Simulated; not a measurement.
## Defect states of Te on the P site (charge +1) in GaP

Wanted: localised states, quasiparticle levels and excitons of Te on the P site (charge +1) in GaP.

Method: LDA, HSE06 and G0W0 in a supercell, plane waves, PAW.

**1. Set-up**

The cell holds 32 atoms: 16 Ga, 1 Te and 15 P. Its edges and angles: a = 9.441 Å, b = 9.441 Å, c = 9.441 Å, α = 109.5°, β = 109.5°, γ = 109.5°. It derives from GaP. Nearest the centre at fractional (0.000, 0.250, 0.000): Te17 at 0.00 Å, Ga1 at 2.62 Å, Ga2 at 2.62 Å, Ga5 at 2.62 Å, Ga16 at 2.62 Å, P30 at 3.90 Å, P18 at 3.90 Å, P20 at 3.90 Å. The cell carries charge +1.

The structure was relaxed with LDA (ions only). The runs that relaxed it are not among those shown. Spin-orbit coupling is left out unless a step names it. The default PAW set here is soft_2. Its files were made with PBE.

**2. The perfect supercell: LDA**

This step: DFT, LDA, plane waves, PAW.

File input.yaml:

```yaml
crystal:
  lattice:
    - [-5.4505, 5.4505, -5.4505]
    - [5.4505, 5.4505, 5.4505]
    - [5.4505, -5.4505, -5.4505]
  atoms:
    - { symbol: Ga, position: [0.0, 0.0, 0.0] }
    - { symbol: Ga, position: [0.25, 0.5, 0.25] }
    - { symbol: Ga, position: [0.5, 0.0, 0.5] }
    - { symbol: Ga, position: [0.75, 0.5, 0.75] }
    - { symbol: Ga, position: [0.75, 0.25, 0.0] }
    - { symbol: Ga, position: [0.0, 0.75, 0.25] }
    - { symbol: Ga, position: [0.25, 0.25, 0.5] }
    - { symbol: Ga, position: [0.5, 0.75, 0.75] }
    - { symbol: Ga, position: [0.5, 0.5, 0.0] }
    - { symbol: Ga, position: [0.75, 0.0, 0.25] }
    - { symbol: Ga, position: [0.0, 0.5, 0.5] }
    - { symbol: Ga, position: [0.25, 0.0, 0.75] }
    - { symbol: Ga, position: [0.25, 0.75, 0.0] }
    - { symbol: Ga, position: [0.5, 0.25, 0.25] }
    - { symbol: Ga, position: [0.75, 0.75, 0.5] }
    - { symbol: Ga, position: [0.0, 0.25, 0.75] }
    - { symbol: P, position: [0.0, 0.25, 0.0] }
    - { symbol: P, position: [0.25, 0.75, 0.25] }
    - { symbol: P, position: [0.5, 0.25, 0.5] }
    - { symbol: P, position: [0.75, 0.75, 0.75] }
    - { symbol: P, position: [0.75, 0.5, 0.0] }
    - { symbol: P, position: [0.0, 0.0, 0.25] }
    - { symbol: P, position: [0.25, 0.5, 0.5] }
    - { symbol: P, position: [0.5, 0.0, 0.75] }
    - { symbol: P, position: [0.5, 0.75, 0.0] }
    - { symbol: P, position: [0.75, 0.25, 0.25] }
    - { symbol: P, position: [0.0, 0.75, 0.5] }
    - { symbol: P, position: [0.25, 0.25, 0.75] }
    - { symbol: P, position: [0.25, 0.0, 0.0] }
    - { symbol: P, position: [0.5, 0.5, 0.25] }
    - { symbol: P, position: [0.75, 0.0, 0.5] }
    - { symbol: P, position: [0.0, 0.5, 0.75] }
kpoints:
  mp_grid: { grid: [2, 2, 2] }
hamiltonian:
  xc: lda
scf:
  occupations: { method: fixed }
  n_extra_bands: 11
output:
  eigenvalues: true
```

On the command line:

```bash
> dft run input.yaml --threads 3 --pin off --max-ram 92160MiB --backend cuda --events-out ev --progress --plain --runs-dir out --devices 1 --max-vram 13GiB
```

Numbers of over 12 decimals in the logs are rounded to 6 here.

The program printed:

```text
scf.n_extra_bands = 11 over 144 filled bands (N_el = 288.0): the run solves 155 bands
GPUs: using 1 of 1 available (devices: 1).
Engine: dft, x86_64-unknown-linux-gnu
Pseudopotentials: kind: paw
Pseudopotential: Ga, paw, valence charge 13, recommended cutoff 420 eV (normal), Ga.paw
Pseudopotential: P, paw, valence charge 5, recommended cutoff 420 eV (normal), P.paw
Functional definition: SPW92
  exchange = slater_x
  correlation = pw_c
[...]
E_core_change = 29.533302  (= ΣΔE_core)
  E_smearing   = -0.000000  (= −TS)
  E_closure    = -0.000000  (closes the sum)
  Σ components = -70940.033059   (vs F -70940.033059, Δ=0.00e0)
--- Band table (eV) ---
  k-point 0: bands = [... 140 lower, 5.6246, 6.8413, 6.8413, 6.8413, 8.3379, 8.3379, 8.3379, 8.4496, ... 7 higher]
  k-point 1: bands = [... 140 lower, 5.4649, 5.4649, 6.5680, 6.5680, 8.8812, 8.8812, 9.4316, 9.4316, ... 7 higher]
  k-point 2: bands = [... 140 lower, 5.7112, 5.7112, 5.7112, 5.7112, 8.3406, 8.3406, 8.3406, 8.3406, ... 7 higher]
[key lines of the parts left out:]
SCF converged after 7 iterations
Free energy (F): -70940.033059 eV
Fermi energy:    6.841279 eV
```

It took 4.3 s on 1 × NVIDIA H100 80GB HBM3 (shared by 6 runs) with 3 threads of AMD EPYC 7R13 (Zen 3), shared host; peak memory 0.95 GiB.

Numbers from this step:

- gap: 1.497 eV
- valence top at: k = Γ
- conduction bottom at: k = Γ
- least direct gap: 1.497 eV

In a supercell the zone is folded, so edges from different points of the primitive zone can meet at one k.

**3. The perfect supercell: G0W0**

Now the one-shot GW correction: screening in the RPA, then the self-energy of the levels asked for.

This step: G0W0 on LDA, plane waves, PAW.

input.yaml: that of step 2 with these lines changed.

```diff
@@ -44,4 +44,6 @@
   occupations: { method: fixed }
-  n_extra_bands: 11
-output:
-  eigenvalues: true
+gw:
+  n_empty_bands: 1255
+  ecut_chi: 130.0
+  qp_bands: [v5, c5]
+  screening: { model: contour_deformation }
```

The program printed:

```text
GPUs: using 1 of 1 available (devices: 1).
[...]
GPU FFT provider: cuFFT
GPU libraries: cuBLAS 13.8.2, cuFFT 12.4.0, cuSOLVER 12.3.4
Crystal: 32 atoms, lattice volume = 647.693 Å³
Basis set: ecut = 420 eV, 12623 PW (Γ)
Bands: 176, of which v1, the nominal top of the filled ones, is band 144 counted from 1 (143 counted from 0)
Symmetry: 384 space group operations
[...]
k-points: 3 of 8
[...]
0   147      8.3379    -6.9440    -3.7590   -10.9946  0.7867     8.6307     8.6295  root
[...]
2   146      8.3406    -9.4645    -3.8702   -13.9168  0.7769     8.9278     8.9227  root
     2   147      8.3406    -9.4645    -3.8702   -13.9168  0.7769     8.9278     8.9227  root
     2   148      8.3406    -9.4645    -3.8702   -13.9168  0.7769     8.9278     8.9227  root
     2   149      8.8812    -7.6117    -3.8922   -11.9532  0.7796     9.3335     9.3304  root
[key lines of the parts left out:]
SCF converged after 7 iterations
Free energy (F): -70940.033059 eV
Fermi energy:    6.841277 eV
```

Elapsed: 52 s, on 1 × NVIDIA H100 80GB HBM3 (shared by 6 runs) with 3 threads; peak memory 4.4 GiB; 73 s of CPU time.

Numbers from this step:

| Property | Result |
| --- | --- |
| bands summed | 1399 |
| RPA ε∞ on this mesh (eigenvalues) | 12.50, 12.50, 12.50 |
| plane waves in the screening matrix | 2171 |
| G0W0 gap on the mesh | 2.049 eV |
| k of the valence top | 0, 0, 0 |
| k of the conduction bottom | 0, 0, 0 |
| starting gap on the mesh | 1.497 eV |
| least direct G0W0 gap on the computed points | 2.049 eV |

The gap on the mesh goes from 1.50 eV to 2.05 eV, a correction of +0.55 eV. Between the two edge states, bare exchange in place of the xc potential would open the gap by 5.58 eV, and correlation takes back 5.02 eV.

**4. The perfect supercell: HSE06**

HSE06 mixes in a quarter of exact exchange at short range. Exchange couples all pairs of k points, which makes a full band path dear, so levels are read on the mesh and at chosen points.

This step: DFT, HSE06, plane waves, PAW.

input.yaml: that of step 3 with these lines changed.

```diff
@@ -41,9 +41,7 @@
 hamiltonian:
-  xc: lda
+  xc: hse06
 scf:
   occupations: { method: fixed }
-gw:
-  n_empty_bands: 1255
-  ecut_chi: 130.0
-  qp_bands: [v5, c5]
-  screening: { model: contour_deformation }
+  n_extra_bands: 7
+output:
+  eigenvalues: true
```

The program printed:

```text
[...]
GPUs: using 1 of 1 available (devices: 1).
[...]
davidson cushion auto → on  (no smearing: the cushion is to keep the highest requested band from converging to the state above it; pin scf.eigensolver.cushion to override)
[...]
GPU FFT provider: cuFFT
GPU libraries: cuBLAS 13.8.2, cuFFT 12.4.0, cuSOLVER 12.3.4
Crystal: 32 atoms, lattice volume = 647.693 Å³
Basis set: ecut = 420 eV, 12623 PW (Γ)
[...]
Free energy (F): -72649.740707 eV
Frozen-core exchange: fock
[...]
Internal energy: -72649.740707 eV  (E = F + TS)
E sigma→0 (E₀):  -72649.740707 eV
Fermi energy:    6.649344 eV
[...]
--- Band table (eV) ---
  k-point 0: bands = [... 140 lower, 5.3515, 6.6493, 6.6493, 6.6493, 8.9382, 8.9382, 8.9382, 9.2118, ... 3 higher]
  k-point 1: bands = [... 140 lower, 5.2263, 5.2263, 6.3605, 6.3605, 9.5627, 9.5627, 10.2205, 10.2205, ... 3 higher]
  k-point 2: bands = [... 140 lower, 5.4377, 5.4377, 5.4377, 5.4377, 9.1562, 9.1562, 9.1562, 9.1562, ... 3 higher]
```

The job ended after 17 s (1 × NVIDIA H100 80GB HBM3 (shared by 6 runs) with 3 threads; peak memory 1.8 GiB; 26 s of CPU time).

This step gave:

- gap: 2.289 eV
- valence top at: k = Γ
- conduction bottom at: k = Γ
- least direct gap: 2.289 eV

The gap stands +0.79 eV against LDA.

**5. Is the closed shell lowest? The triplet at this geometry**

This step: DFT, LDA, plane waves, PAW.

File input.yaml:

```yaml
crystal:
  lattice:
    - [-5.4505, 5.4505, -5.4505]
    - [5.4505, 5.4505, 5.4505]
    - [5.4505, -5.4505, -5.4505]
  atoms:
    - { symbol: Ga, position: [0.0, -0.0280474735, 0.0] }
    - { symbol: Ga, position: [0.2780474735, 0.5280474735, 0.2780474735] }
    - { symbol: Ga, position: [0.5011419526, 0.0035361593, 0.5011419526] }
    - { symbol: Ga, position: [0.7476057933, 0.4964638407, 0.7476057933] }
    - { symbol: Ga, position: [0.7219525265, 0.25, 0.0] }
    - { symbol: Ga, position: [0.0, 0.7488580474, 0.2523942067] }
    - { symbol: Ga, position: [0.2523942067, 0.25, 0.4988580474] }
    - { symbol: Ga, position: [0.5011419526, 0.7511419526, 0.7535361593] }
    - { symbol: Ga, position: [0.4988580474, 0.5023942067, 0.0] }
    - { symbol: Ga, position: [0.7476057933, -0.0023942067, 0.2464638407] }
    - { symbol: Ga, position: [0.0, 0.5023942067, 0.4988580474] }
    - { symbol: Ga, position: [0.2464638407, -0.0023942067, 0.7476057933] }
    - { symbol: Ga, position: [0.2523942067, 0.7488580474, 0.0] }
    - { symbol: Ga, position: [0.4988580474, 0.25, 0.2523942067] }
    - { symbol: Ga, position: [0.7535361593, 0.7511419526, 0.5011419526] }
    - { symbol: Ga, position: [0.0, 0.25, 0.7219525265] }
    - { symbol: Te, position: [0.0, 0.25, 0.0] }
    - { symbol: P, position: [0.2519040989, 0.7556330073, 0.2519040989] }
    - { symbol: P, position: [0.5, 0.25, 0.5] }
    - { symbol: P, position: [0.7462710916, 0.7443669927, 0.7462710916] }
    - { symbol: P, position: [0.7480959011, 0.5037289084, 0.0] }
    - { symbol: P, position: [0.0, -0.0019040989, 0.2537289084] }
    - { symbol: P, position: [0.2519040989, 0.5019040989, 0.5056330073] }
    - { symbol: P, position: [0.4943669927, -0.0037289084, 0.7462710916] }
    - { symbol: P, position: [0.5, 0.75, 0.0] }
    - { symbol: P, position: [0.7480959011, 0.25, 0.2537289084] }
    - { symbol: P, position: [0.0, 0.75, 0.5] }
    - { symbol: P, position: [0.2537289084, 0.25, 0.7480959011] }
    - { symbol: P, position: [0.2537289084, -0.0019040989, 0.0] }
    - { symbol: P, position: [0.5056330073, 0.5019040989, 0.2519040989] }
    - { symbol: P, position: [0.7462710916, -0.0037289084, 0.4943669927] }
    - { symbol: P, position: [0.0, 0.5037289084, 0.7480959011] }
total_charge: 1
kpoints:
  mp_grid: { grid: [2, 2, 2] }
hamiltonian:
  xc: lda
scf:
  occupations: { method: fermi_dirac, width: 0.01 }
  n_extra_bands: 14
output:
  eigenvalues: true
magnetization:
  spin_polarized: true
  initial_magnetization: 2.0
  spin_locking: { lock_magnetization: hard }
```

The program printed:

```text
Warning: the band count 164 (scf.n_extra_bands) hosts the net moment |M| = 2.0000 μB (N_el = 298) but caps the reachable moment at 2·n_bands − N_el = 30.0000 μB, below the 182 bands that the automatic rule leaves for it — a moment growing past the seed, or the majority channel's smearing tail, pins there with fewer empty majority states than that count leaves; raise or omit scf.n_extra_bands unless the cap is intended
[...]
k-point 0 ↑: bands = [... 145 lower, 5.9360, 7.0733, 7.0733, 7.0733, 8.3173, 8.7147, 8.7147, 8.7641, ... 11 higher]
  k-point 1 ↑: bands = [... 145 lower, 5.6822, 5.7537, 6.8009, 6.8064, 9.0907, 9.1315, 9.6144, 9.6332, ... 11 higher]
  k-point 2 ↑: bands = [... 145 lower, 5.9725, 5.9968, 5.9968, 5.9968, 8.5926, 8.5926, 8.5926, 8.6423, ... 11 higher]
  k-point 2 ↓: bands = [... 145 lower, 6.0327, 6.0594, 6.0594, 6.0594, 8.6460, 8.6460, 8.6460, 8.6930, ... 11 higher]
[key lines of the parts left out:]
SCF converged after 10 iterations
Magnetization: 2.0000 μB (150.0000 up, 148.0000 down)
Free energy (F): -77046.955704 eV
Fermi energy:    7.813553 (↑ 8.756952, ↓ 6.870155) eV
```

Elapsed: 9.3 s, on 1 × NVIDIA H100 80GB HBM3 (shared by 6 runs) with 3 threads; peak memory 1.1 GiB.

**6. The defect cell: LDA**

input.yaml: that of step 5 with these lines changed.

```diff
@@ -44,9 +44,17 @@
 scf:
-  occupations: { method: fermi_dirac, width: 0.01 }
-  n_extra_bands: 14
+  occupations: { method: fixed }
+  n_extra_bands: 11
 output:
   eigenvalues: true
-magnetization:
-  spin_polarized: true
-  initial_magnetization: 2.0
-  spin_locking: { lock_magnetization: hard }
+  band_densities:
+    - { bands: [v5, v5] }
+    - { bands: [v4, v4] }
+    - { bands: [v3, v3] }
+    - { bands: [v2, v2] }
+    - { bands: [v1, v1] }
+    - { bands: [c1, c1] }
+    - { bands: [c2, c2] }
+    - { bands: [c3, c3] }
+    - { bands: [c4, c4] }
+    - { bands: [c5, c5] }
+  volumetric_format: npy
```

The program printed:

```text
[...]
GPUs: using 1 of 1 available (devices: 1).
[...]
GPU FFT provider: cuFFT
GPU libraries: cuBLAS 13.8.2, cuFFT 12.4.0, cuSOLVER 12.3.4
Crystal: 32 atoms, lattice volume = 647.693 Å³
Basis set: ecut = 420 eV, 12623 PW (Γ)
Bands: 160, of which v1, the nominal top of the filled ones, is band 149 counted from 1 (148 counted from 0)
Symmetry: 24 space group operations
[...]
k-points: 3 of 8
[...]
GPU buffer pool allocated for 262144 grid points (all kernels)
[...]
SCF iter   1: F=—  HF=-77048.996448 eV  |F-HF|=—  |Δ(HF+E_count)|=         —  Δρ=1.10e-2  dr2=1.05e0  ethr=1.77e-3  ⟨swp⟩=6.0  Hψ=1687  notcnv=0  defer=20
[...]
SCF iter   9: F=-77048.608239 eV  HF=-77048.608239 eV  |F-HF|=6.46e-9  |Δ(HF+E_count)|=   3.57e-7  Δρ=1.98e-6  dr2=3.15e-8  ethr=3.36e-11  ⟨swp⟩=12.3  Hψ=2600  notcnv=0
SCF 1 converged in 9 iterations: F = -77048.608239 eV  dr2 = 3.15e-8
[...]
SCF converged after 9 iterations
Free energy (F): -77048.608239 eV
[...]
Internal energy: -77048.608239 eV  (E = F + TS)
E sigma→0 (E₀):  -77048.608239 eV
Fermi energy:    7.142938 eV
[...]
--- Band table (eV) ---
  k-point 0: bands = [... 145 lower, 5.9982, 7.1429, 7.1429, 7.1429, 8.3502, 8.7510, 8.7510, 8.8025, ... 7 higher]
  k-point 1: bands = [... 145 lower, 5.7448, 5.8140, 6.8684, 6.8747, 9.1276, 9.1683, 9.6598, 9.6781, ... 7 higher]
  k-point 2: bands = [... 145 lower, 6.0390, 6.0588, 6.0588, 6.0588, 8.6353, 8.6353, 8.6353, 8.6855, ... 7 higher]
--- Band densities, each state counted as filled ---
  window                                       electrons  max residual (eV)  cut levels
  bands: [v5, v5]                               2.000000             4.8e-6           2
  bands: [v4, v4]                               2.000000             4.8e-6           2
  bands: [v3, v3]                               2.000000             1.3e-5           2
  bands: [v2, v2]                               2.000000             1.3e-5           2
  bands: [v1, v1]                               2.000000             1.3e-5           2
  bands: [c1, c1]                               2.000000             2.4e-6           1
  bands: [c2, c2]                               2.000000             2.4e-6           2
  bands: [c3, c3]                               2.000000             2.4e-6           2
  bands: [c4, c4]                               2.000000             1.2e-6           1
  bands: [c5, c5]                               2.000000             7.9e-7           1
```

Wall time 4.4 s (1 × NVIDIA H100 80GB HBM3 (shared by 6 runs) with 3 threads); peak memory 1.2 GiB; 5.8 s of CPU time.

Reading the cycles: dr2 is the Hartree energy of the density residual (eV), the measure of convergence; HF is the Harris–Foulkes estimate of the energy, which meets the free energy F at convergence.

This step gave:

- highest filled to lowest empty level: 1.207 eV
- highest filled level at: k = Γ
- lowest empty level at: k = Γ
- least direct gap: 1.207 eV

Levels on the run's own zero; densities are means over the k mesh. Frontier bands, by row:

| band | lowest (eV) | highest (eV) | share of its density within 3 A of the centre | share of the cell's volume | participation ratio |
| --- | --- | --- | --- | --- | --- |
| v5 | 5.723 | 6.039 | 0.1434 | 0.1746 | 0.5163 |
| v4 | 5.745 | 6.039 | 0.2122 | 0.1746 | 0.3824 |
| v3 | 5.814 | 7.143 | 0.1781 | 0.1746 | 0.4496 |
| v2 | 6.059 | 7.143 | 0.062 | 0.1746 | 0.3638 |
| v1 | 6.059 | 7.143 | 0.1586 | 0.1746 | 0.3783 |
| c1 | 8.35 | 9.128 | 0.0687 | 0.1746 | 0.7595 |
| c2 | 8.635 | 9.168 | 0.2272 | 0.1746 | 0.813 |
| c3 | 8.635 | 9.66 | 0.1266 | 0.1746 | 0.6465 |
| c4 | 8.685 | 9.678 | 0.0918 | 0.1746 | 0.6344 |
| c5 | 8.803 | 9.739 | 0.1597 | 0.1746 | 0.6411 |

Band density in the ac plane at fractional y = 0.250, through the centre, with atoms of Ga and Te and P within 0.45 Å of it.

Values in units of 1e-2 Å⁻³, 13 rows by 16 columns, each cell a mean:
```
0.9 0.9 0.3 0.1 0.1 0.1 0.1 0.0 0.0 0.2 0.3 0.4 0.2 0.7 1.2 0.7
1.1 0.4 0.1 0.2 0.3 0.3 0.2 0.1 0.0 0.1 0.2 0.1 0.1 0.3 0.8 1.1
0.3 0.2 0.6 0.9 0.5 0.8 0.4 0.1 0.0 0.0 0.0 0.0 0.0 0.1 0.2 0.4
0.7 0.5 1.1 0.8 0.9 1.1 0.3 0.1 0.1 0.1 0.1 0.0 0.0 0.0 0.1 0.4
0.4 0.3 0.4 0.7 1.2 0.7 0.2 0.2 0.4 0.6 0.3 0.1 0.0 0.1 0.2 0.3
0.1 0.1 0.1 0.3 0.4 0.4 0.4 0.5 1.1 1.5 0.5 0.1 0.0 0.1 0.1 0.1
0.0 0.1 0.2 0.3 0.5 0.4 1.1 0.9 0.4 0.7 0.2 0.1 0.0 0.0 0.0 0.0
0.1 0.1 0.2 0.2 0.2 0.4 1.1 1.5 0.8 0.3 0.2 0.2 0.3 0.2 0.1 0.1
0.1 0.1 0.2 0.1 0.1 0.2 0.4 0.5 0.4 0.4 0.7 1.1 0.9 0.6 0.2 0.1
0.1 0.1 0.1 0.0 0.0 0.1 0.2 0.4 0.5 0.5 1.2 0.9 0.4 0.6 0.2 0.1
0.2 0.3 0.2 0.1 0.0 0.1 0.3 0.2 0.2 0.3 0.6 1.0 1.1 0.4 0.1 0.1
0.9 1.0 0.5 0.1 0.1 0.1 0.2 0.1 0.1 0.1 0.4 0.7 0.5 0.2 0.4 0.7
0.7 0.9 0.5 0.1 0.1 0.1 0.1 0.0 0.0 0.1 0.4 0.6 0.3 0.5 1.2 0.8
```
Columns run along a (9.4 Å), rows up along c (9.4 Å). Atoms in or near the plane, at fractional coordinates: Ga at (0.72, 0.00), Ga at (0.25, 0.50), Ga at (0.50, 0.25), Ga at (0.00, 0.72), Te at (0.00, 0.00), P at (0.50, 0.50), P at (0.75, 0.25), P at (0.25, 0.75).

Band density in the ac plane at fractional y = 0.250, through the centre, with atoms of Ga and Te and P within 0.45 Å of it.

Values in units of 1e-2 Å⁻³, 13 rows by 16 columns, each cell a mean:
```
1.0 1.0 0.3 0.1 0.1 0.0 0.0 0.0 0.0 0.3 0.5 0.5 0.4 1.0 1.5 0.9
1.5 0.7 0.3 0.5 0.4 0.1 0.0 0.0 0.0 0.2 0.3 0.2 0.2 0.4 0.8 1.5
0.5 0.5 1.3 1.8 0.5 0.5 0.3 0.0 0.0 0.1 0.1 0.0 0.0 0.1 0.3 0.6
0.7 0.7 1.3 0.7 1.1 1.4 0.3 0.0 0.0 0.0 0.0 0.0 0.0 0.1 0.3 0.5
0.5 0.4 0.2 0.5 1.2 0.5 0.1 0.3 0.4 0.2 0.1 0.0 0.0 0.2 0.4 0.5
0.1 0.1 0.1 0.4 0.3 0.2 0.9 1.7 0.8 0.4 0.2 0.1 0.0 0.1 0.2 0.2
0.0 0.0 0.2 0.3 0.6 0.5 1.4 1.0 0.9 1.3 0.3 0.0 0.0 0.0 0.0 0.0
0.0 0.0 0.1 0.1 0.2 0.3 0.3 0.9 1.8 0.8 0.1 0.1 0.2 0.1 0.0 0.0
0.0 0.0 0.1 0.1 0.0 0.0 0.2 0.6 0.5 0.2 0.5 1.3 0.8 0.2 0.1 0.0
0.0 0.0 0.0 0.0 0.0 0.0 0.2 0.3 0.5 0.4 1.2 1.1 0.6 0.8 0.3 0.0
0.2 0.2 0.2 0.0 0.0 0.1 0.1 0.2 0.3 0.3 0.3 0.8 2.0 1.0 0.2 0.1
0.9 1.0 0.5 0.1 0.0 0.1 0.1 0.1 0.1 0.1 0.3 0.9 0.9 0.5 0.5 0.8
0.8 1.0 0.5 0.1 0.0 0.0 0.0 0.0 0.0 0.2 0.5 0.6 0.4 0.8 1.6 1.0
```
Columns run along a (9.4 Å), rows up along c (9.4 Å). Atoms in or near the plane, at fractional coordinates: Ga at (0.72, 0.00), Ga at (0.25, 0.50), Ga at (0.50, 0.25), Ga at (0.00, 0.72), Te at (0.00, 0.00), P at (0.50, 0.50), P at (0.75, 0.25), P at (0.25, 0.75).

The triplet lies +1.65 eV from this closed shell.

(Continued in part 2 of 2.)

[Paths, hosts, dates, memory and timing lines, banners, echoed tables and standing remarks are left out of the program output.]

[Logs are printed without paths, hosts, clocks, repeated set-up lines and the standing remarks that a program may print on its own settings, such as how far it seeks lower states.]

[Runs of the session that timed out or met a known fault of the program may be left out.]

[Cells called generated may have been cut or substituted from an entry of the Crystallography Open Database or the Materials Project.]

[Hosts, paths, dates, database ids (printed as entryN), source tags and the programs' standing remarks are cut or masked in the printed files.]
